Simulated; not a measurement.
# The g tensor of KRuF6, calculated

What g values does KRuF6 have, along which axes, and how far do they hang on the level of theory?

Program: an electronic-structure code. Level of theory: DFT, PBE+U, plane-wave PAW, PAW set soft_2, collinear spin, scalar-relativistic. Results are calculated unless marked as measured.

### Step 1. The structure

Symmetry: R-3m, No. 166, trigonal system. The conventional cell has a = 7.486 Å, b = 7.486 Å, c = 7.302 Å, α = 90.00°, β = 90.00°, γ = 120.00°. Ru has 6 F at 1.87 Å nearest. K has 12 F at 2.81 to 2.96 Å nearest. F has 1 Ru at 1.87 Å and 2 K at 2.81 to 2.96 Å nearest. Farther neighbours and most contacts between anions are not listed.

The structure is a relaxed one from the Materials Project, so its cell can be off by a few per cent.

The primitive cell that is run holds one Ru ion, whose images are parallel to it.

### Step 2. Ground state and spin-orbit pass

One collinear run gives the spin density, also at the nuclei; a second pass then couples the two spin channels by spin-orbit coupling for several directions of the moment, which gives orbital moments and direction energies. U = 3 eV on Ru is meant to offset the tendency of semilocal functionals to spread the spin.

input.yaml

```yaml
crystal:
  lattice:
    - [3.7431099244, 2.1610855224, 2.4339904309]
    - [-3.7431099244, 2.1610855224, 2.4339904309]
    - [0.0, -4.3221710449, 2.4339904309]
  atoms:
    - { symbol: Ru, position: [0.0, 0.0, 0.0], spin: 3.0 }
    - { symbol: K, position: [0.5, 0.5, 0.5] }
    - { symbol: F, position: [0.91907673, 0.2682843, 0.2682843] }
    - { symbol: F, position: [0.08092327, 0.7317157, 0.7317157] }
    - { symbol: F, position: [0.7317157, 0.7317157, 0.08092327] }
    - { symbol: F, position: [0.7317157, 0.08092327, 0.7317157] }
    - { symbol: F, position: [0.2682843, 0.91907673, 0.2682843] }
    - { symbol: F, position: [0.2682843, 0.2682843, 0.91907673] }
magnetization:
  spin_polarized: true
kpoints:
  mp_grid: { grid: [4, 4, 4] }
scf:
  lower_state_search: "off"
  occupations: { method: fermi_dirac, width: 0.01 }
hamiltonian:
  xc: pbe
  hubbard: [{ species: Ru, l: d, u_eff: 3 }]
output:
  efg:
    contact_densities: true
    quadrupole_moments_barn: { Ru: 0.079, K: 0.0603 }
  forces: true
  eigenstates:
    nscf_kmesh: { grid: [4, 4, 4] }
    top_band: c61
    magnetocrystalline_anisotropy:
      directions:
# [... lines on directions and stored grids left out ...]
```

On the command line:

```
$ dft run input.yaml --threads 2 --pin off --max-ram 5120MiB --backend cpu --events-out ev --progress --plain --runs-dir out
```

Numbers of over 12 decimals in the logs are rounded to 6 here.

The log of the run:

```text
[...]
Ru: output.efg is read without spin–orbit coupling, which moves field gradients at and beside such atoms by some per cent and up to a factor of two; PAW files take it under magnetization.noncollinear and magnetization.spin_orbit
Engine: dft, aarch64-unknown-linux-gnu
Pseudopotentials: kind: paw
Pseudopotential: Ru, paw, valence charge 16, recommended cutoff 420 eV (normal), Ru.paw
Pseudopotential: K, paw, valence charge 9, recommended cutoff 420 eV (normal), K.paw
Pseudopotential: F, paw, valence charge 7, recommended cutoff 420 eV (normal), F.paw
Functional definition: PBE
  parameter kappa = 0.804
  parameter beta = 0.066725
  exchange = pbe_x(kappa = kappa, mu = beta*pi^2/3)
  correlation = pbe_c(beta = beta)
Crystal: 8 atoms, lattice volume = 118.134 Å³
Basis set: ecut = 420 eV, 2319 PW (Γ), exchange–correlation on 72×72×72 points (8 copies of the dense FFT grid, shifted against one another)
Bands: 43, of which v1, the nominal top of the filled ones, is band 34 counted from 1 (33 counted from 0)
Symmetry: 12 space group operations
Space group: R-3m (ITA 166), of the structure as read, at distance tolerance 4.9e-5 Å
Magnetic group: BNS 166.97 (UNI 1327), of the structure as read, at distance tolerance 4.9e-5 Å
k-points: 13 of 64
Non-local potential: Ru, projectors of the file, l = 0: 3, l = 1: 2, l = 2: 2, l = 3: 1
Non-local potential: K, projectors of the file, l = 0: 3, l = 1: 2, l = 2: 2
Non-local potential: F, projectors of the file, l = 0: 2, l = 1: 2, l = 2: 1
PAW form: soft (Blöchl's): semilocal exchange-correlation on the pseudo side does not see the compensation charge
PAW one-centre angular grid: Ru, 590 points (default); XC on 64 Gauss nodes
PAW one-centre angular grid: K, 110 points (default); XC on 64 Gauss nodes
PAW one-centre angular grid: F, 110 points (default); XC on 64 Gauss nodes
Initial density: superposition of atomic densities (chi_scale 0.1, normalization cell, long waves kept (reshape's long-wave potential 0.01 eV rms))
Starting moments: Σ|m| = 3 μB on 1 of 8 sites
Initial wavefunctions: pseudopotential atomic-orbital guess
Functional: x = pbe(κ = 0.804, μ = 0.219515), c = pbe(β = 0.066725)
SCF iter   1: F=—  HF=-12266.194649 eV  |F-HF|=—  |Δ(HF+E_count)|=         —  Δρ=4.83e-2 (↑4.83e-2 ↓4.09e-2)  dr2=6.42e0  dr2_m=4.53e-1  M=3.000 μB ∫|m|=3.235 μB  β_m=0.30  ethr=3.10e-3  ⟨swp⟩=7.0  Hψ=4585  notcnv=0
preconditioner: auto → Resta (q_TF=auto, 2.482 Å⁻¹)  ε∞=4.4  [insulator: Δε(μ)=1.345 eV  Ē_g=13.981 eV  σ=0.010 eV  W_gap=1.00  n_scr=24 (ndim 8)  ℏωp=25.8 eV  f_vac=0.091  D(μ)=0.00/eV (n_scr^D=0)  ε∞_Penn≈4.4]
spin=Collinear: Resta preconditioning applied to the charge; magnetization (m = ρ↑ − ρ↓) channel mixes plain (no charge-response kernel on spin).
SCF iter   2: F=—  HF=-12265.302334 eV  |F-HF|=—  |Δ(HF+E_count)|=   8.92e-1  Δρ=3.13e-2 (↑3.13e-2 ↓2.13e-2)  dr2=2.90e0  dr2_m=2.50e-1  M=3.000 μB ∫|m|=3.205 μB  β_m=0.30  ethr=3.10e-3  ⟨swp⟩=2.5  Hψ=2087  notcnv=0  defer=103
Mixer restart at iter 2: flushing history
spin-set hold released at iteration 2 (the charge has settled, or the pull on large starting moments outlasts its swing): the magnetisation degrees of freedom join the quasi-Newton model from the next iteration; the mixer history was flushed
SCF iter   3: F=—  HF=-12265.059236 eV  |F-HF|=—  |Δ(HF+E_count)|=   2.43e-1  Δρ=2.28e-2 (↑2.28e-2 ↓1.50e-2)  dr2=1.72e0  dr2_m=1.39e-1  M=3.000 μB ∫|m|=3.178 μB  β_m=0.65  ethr=3.10e-3  ⟨swp⟩=2.5  Hψ=1810  notcnv=0  defer=102
SCF iter   4: F=—  HF=-12264.655631 eV  |F-HF|=—  |Δ(HF+E_count)|=   4.04e-1  Δρ=1.07e-2 (↑4.23e-3 ↓1.07e-2)  dr2=2.74e-1  dr2_m=1.84e-2  M=3.000 μB ∫|m|=3.101 μB  β_m=0.66  ethr=2.57e-3  ⟨swp⟩=3.8  Hψ=2437  notcnv=0  defer=110
SCF iter   5: F=—  HF=-12264.616650 eV  |F-HF|=—  |Δ(HF+E_count)|=   3.90e-2  Δρ=4.59e-3 (↑4.59e-3 ↓2.48e-3)  dr2=7.13e-2  dr2_m=2.96e-3  M=3.000 μB ∫|m|=3.095 μB  β_m=0.74  ethr=4.09e-4  ⟨swp⟩=2.4  Hψ=1998  notcnv=0  defer=111
SCF iter   6: F=—  HF=-12264.602310 eV  |F-HF|=—  |Δ(HF+E_count)|=   1.43e-2  Δρ=1.73e-3 (↑1.73e-3 ↓1.20e-3)  dr2=1.16e-2  dr2_m=3.97e-4  M=3.000 μB ∫|m|=3.088 μB  β_m=0.82  ethr=1.06e-4  ⟨swp⟩=2.5  Hψ=1271  notcnv=0  defer=112
SCF iter   7: F=—  HF=-12264.599422 eV  |F-HF|=—  |Δ(HF+E_count)|=   2.89e-3  Δρ=3.05e-4 (↑3.05e-4 ↓2.62e-4)  dr2=7.02e-4  dr2_m=4.73e-6  M=3.000 μB ∫|m|=3.084 μB  β_m=0.80  ethr=1.73e-5  ⟨swp⟩=2.8  Hψ=1905  notcnv=0  defer=112
SCF iter   8: F=—  HF=-12264.599330 eV  |F-HF|=—  |Δ(HF+E_count)|=   9.16e-5  Δρ=1.07e-4 (↑5.50e-5 ↓1.07e-4)  dr2=3.58e-5  dr2_m=2.59e-6  M=3.000 μB ∫|m|=3.083 μB  β_m=0.90  ethr=1.05e-6  ⟨swp⟩=2.5  Hψ=1680  notcnv=0  defer=112
SCF iter   9: F=—  HF=-12264.599352 eV  |F-HF|=—  |Δ(HF+E_count)|=   2.14e-5  Δρ=1.57e-5 (↑1.50e-5 ↓1.57e-5)  dr2=6.92e-7  dr2_m=1.40e-7  M=3.000 μB ∫|m|=3.084 μB  β_m=0.94  ethr=5.34e-8  ⟨swp⟩=2.0  Hψ=1754  notcnv=0  defer=112
SCF iter  10: F=-12264.599353 eV  HF=-12264.599353 eV  |F-HF|=2.71e-8  |Δ(HF+E_count)|=   7.26e-7  Δρ=2.84e-6 (↑2.84e-6 ↓2.30e-6)  dr2=1.99e-8  dr2_m=1.95e-9  M=3.000 μB ∫|m|=3.084 μB  ethr=1.49e-10  ⟨swp⟩=16.2  Hψ=8144  notcnv=0
SCF 1 converged in 10 iterations: F = -12264.599353 eV  dr2 = 1.99e-8
  greatest PAW one-centre occupation: 0.999 electrons in one spin orbital (limit 2), on the Ru atom at site 0 (counted from 0), in its partial waves of l = 0
NSCF: frozen V_eff on 13 k-points
Magnetocrystalline anisotropy: 0 of 13 k-points coupled
Magnetocrystalline anisotropy: 13 of 13 k-points coupled
SCF converged after 10 iterations
Magnetization: 3.0000 μB (35.0000 up, 32.0000 down)
Absolute magnetization: 3.0907 μB (∫|ρ↑−ρ↓|, with the PAW one-centre terms)
Spin contamination: 0.0081 ħ² per cell (⟨S²⟩ above its minimum at these occupations)
Per-site moments (μB) at R_I (Å): [(1.593070, 0.772604), (0.00147888, 1.161149), (0.116771, 0.772604), (0.116771, 0.772604), (0.116771, 0.772604), (0.116771, 0.772604), (0.116771, 0.772604), (0.116771, 0.772604)]
Free energy (F): -12264.599353 eV
Harris-Foulkes:  -12264.599353 eV  (|F-HF|=2.71e-8)
Internal energy: -12264.599353 eV  (E = F + TS)
E sigma→0 (E₀):  -12264.599353 eV
Fermi energy:    3.096227 eV
[...]
--- Forces (eV/Å), atoms counted from 1 ---
  atom   1  Ru    -0.00000000     0.00000000    -0.00000000
  atom   2  K      0.00000000     0.00000000     0.00000000
  atom   3  F     -0.14606373    -0.08432993     0.13428964
  atom   4  F      0.14606373     0.08432993    -0.13428964
  atom   5  F     -0.00000000    -0.16865987    -0.13428964
  atom   6  F     -0.14606373     0.08432993    -0.13428964
  atom   7  F      0.14606373    -0.08432993     0.13428964
  atom   8  F      0.00000000     0.16865987     0.13428964
  max |Σ_I F_I| component: 2.83e-17 eV/Å
--- PAW observables at the nuclei: V_zz in 10²¹ V/m², potentials from the cell's mean, atoms counted from 1 ---
  atom   1  Ru V_zz =    -0.519861   η = 0.0000   by run symmetry: allowed   C_q = -0.9930 MHz
            electrostatic potential = -6780.843952 V   contact ρ = 719501.424798 e/Å³   contact ρ_s (e/Å³): all electrons -5.490069, valence +6.670663
[...]
atom   4  F  V_zz =   +13.825174   η = 0.0962   by run symmetry: allowed
            electrostatic potential = -734.984874 V   contact ρ = 3128.929518 e/Å³   contact ρ_s (e/Å³): all electrons +0.111983, valence +0.318928
  atom   5  F  V_zz =   +13.825174   η = 0.0962   by run symmetry: allowed
            electrostatic potential = -734.984874 V   contact ρ = 3128.929518 e/Å³   contact ρ_s (e/Å³): all electrons +0.111983, valence +0.318928
  atom   6  F  V_zz =   +13.825174   η = 0.0962   by run symmetry: allowed
            electrostatic potential = -734.984874 V   contact ρ = 3128.929518 e/Å³   contact ρ_s (e/Å³): all electrons +0.111983, valence +0.318928
  atom   7  F  V_zz =   +13.825174   η = 0.0962   by run symmetry: allowed
            electrostatic potential = -734.984874 V   contact ρ = 3128.929518 e/Å³   contact ρ_s (e/Å³): all electrons +0.111983, valence +0.318928
  atom   8  F  V_zz =   +13.825174   η = 0.0962   by run symmetry: allowed
            electrostatic potential = -734.984874 V   contact ρ = 3128.929518 e/Å³   contact ρ_s (e/Å³): all electrons +0.111983, valence +0.318928
--- Band table (eV; the first three rows and the last of 26) ---
[...]
Occupation matrices written to <dir>
```

The job ended after 65 s (2 threads of Arm Neoverse V1, shared host; peak memory 0.56 GiB).

The cell carries 3.00 μB, S = 3/2 on each ion. Ru (atom 1) has 6 F at 1.87 Å round it and 1.59 μB in its sphere.

From the anisotropy table, summed over the spheres:

| direction | energy (meV) | orbital moment (μB) | on atom 1 (μB) |
| --- | --- | --- | --- |
| [1 0 0] | 0.0000 | -0.0031 | -0.0297 |
| [0 1 0] | 0.0000 | -0.0031 | -0.0297 |
| [0 0 1] | 0.5007 | 0.0006 | -0.0265 |
| [1 1 0] | 0.0000 | -0.0031 | -0.0297 |
| [1 0 1] | 0.2495 | -0.0013 | -0.0280 |
| [0 1 1] | 0.2490 | -0.0013 | -0.0279 |
| [1 1 1] | 0.1666 | -0.0019 | -0.0286 |

With g(n) = 2.0023 + L(n)/S, L and S summed over the cell's ions (S = 3/2), fitted to a symmetric tensor and averaged over the point group, the principal values are:

| g | axis x | axis y | axis z |
| --- | --- | --- | --- |
| 2.0002 | 0.00 | 1.00 | 0.00 |
| 2.0002 | 1.00 | 0.00 | 0.00 |
| 2.0027 | 0.00 | 0.00 | 1.00 |

The direction energies per ion, fitted to a tensor and divided by S(S − 1/2), give D = +2.69 cm⁻¹ (+80.7 GHz).

Contact couplings, A_iso = (4μ₀/3h) μB g_N μN ρ_s(0)/2S, with the ion's S:

| atom | nucleus | atoms with this value | A_iso (MHz) |
| --- | --- | --- | --- |
| 1 | ⁹⁹Ru | 1 | 55.5 |
| 3 | ¹⁹F | 6 | 23.2 |
| 2 | ³⁹K | 1 | 0.4 |

The ion's own value rests on core polarisation and comes out too small in this program at this level.

### Step 3. Levels and settings side by side

No level is known beforehand to be right for these quantities, so the functional, U and numerical settings are varied. All functionals run on PAW datasets made for PBE.

Times are on 2 threads of Arm Neoverse V1, shared host.

| run | mesh | time | moment (μB) | g₁ | g₂ | g₃ | D (MHz) | A_iso ⁹⁹Ru (MHz) | A_iso ¹⁹F (MHz) |
| --- | --- | --- | --- | --- | --- | --- | --- | --- | --- |
| PBE+U Ru 3 eV | 4×4×4 | 65 s | 3.00 | 2.0002 | 2.0002 | 2.0027 | 80720 | 55.5 | 23.2 |
| PBE | 4×4×4 | 63 s | 3.00 | 1.9935 | 1.9935 | 1.9957 | 81653 | 54.7 | 24.2 |
| r2SCAN | 4×4×4 | 43 s | 3.00 | 1.9959 | 1.9959 | 1.9978 | 62598 | 73.9 | 47.9 |
| PBE+U Ru 3 eV, cutoff 350 eV | 4×4×4 | 62 s | 3.00 | 2.0004 | 2.0004 | 2.0028 | 80998 | 55.8 | 23.4 |
| PBEsol+U Ru 3 eV | 4×4×4 | 66 s | 3.00 | 1.9993 | 1.9993 | 2.0018 | 83460 | 49.4 | 15.0 |

### Step 4. Outcome

```
spin                : S = 3/2 on Ru, 6 F at 1.87 Å
g                   : ⊥ 2.0002, ∥ 2.0027
D                   : +2.69 cm⁻¹ (+80.7 GHz)
A_iso on Ru, atom 1 : 55.5 MHz (⁹⁹Ru)
A_iso on F, atom 3  : 23.2 MHz (¹⁹F), unsettled: 15.0 to 47.9 over the runs
A_iso on K, atom 2  : 0.4 MHz (³⁹K)
```

What this shows: As a paramagnet of local spins, KRuF6 has S = 3/2 on each ion and g = ⊥ 2.0002, ∥ 2.0027, with D = +2.69 cm⁻¹ (+80.7 GHz) (PBE+U Ru 3 eV); the run puts the contact coupling on Ru at 55 MHz. D > 0: the spin prefers the plane across the main axis. The mean g shift is -0.008 at U = 0 eV and -0.001 at U = 3 eV. The run with cutoff 350 eV moves g by 0.0002. Over the levels the principal g values move by up to 0.0070. Over the levels whose D holds up it spans +2.09 cm⁻¹ (+62.6 GHz) to +2.78 cm⁻¹ (+83.5 GHz). Orbital moments are counted in the atomic spheres alone. The contact coupling of a d ion comes from core polarisation, which the runs underestimate, at times by more than half, by the functional and perhaps by the program's treatment of the core; the orbital part of the hyperfine coupling isn't included. The parallel pattern is a device, not a claim about the crystal's order. In it the couplings also hold the fields sent by neighbouring ions, which cancel in part in other patterns, so they aren't those of a dilute ion. In a concentrated magnet the direction energies also hold anisotropic exchange.

[Logs are printed without paths, hosts, clocks, repeated set-up lines and the standing remarks that a program may print on its own settings, such as how far it seeks lower states.]

[Hosts, paths, dates, database ids (printed as entryN), source tags and the programs' standing remarks are cut or masked in the printed files.]

[A later check with an all-electron program, on Mn²⁺ in one crystal, gave about the same coupling, so for Mn the shortfall against experiment is probably not the program's treatment of the core; other ions were not checked so.]
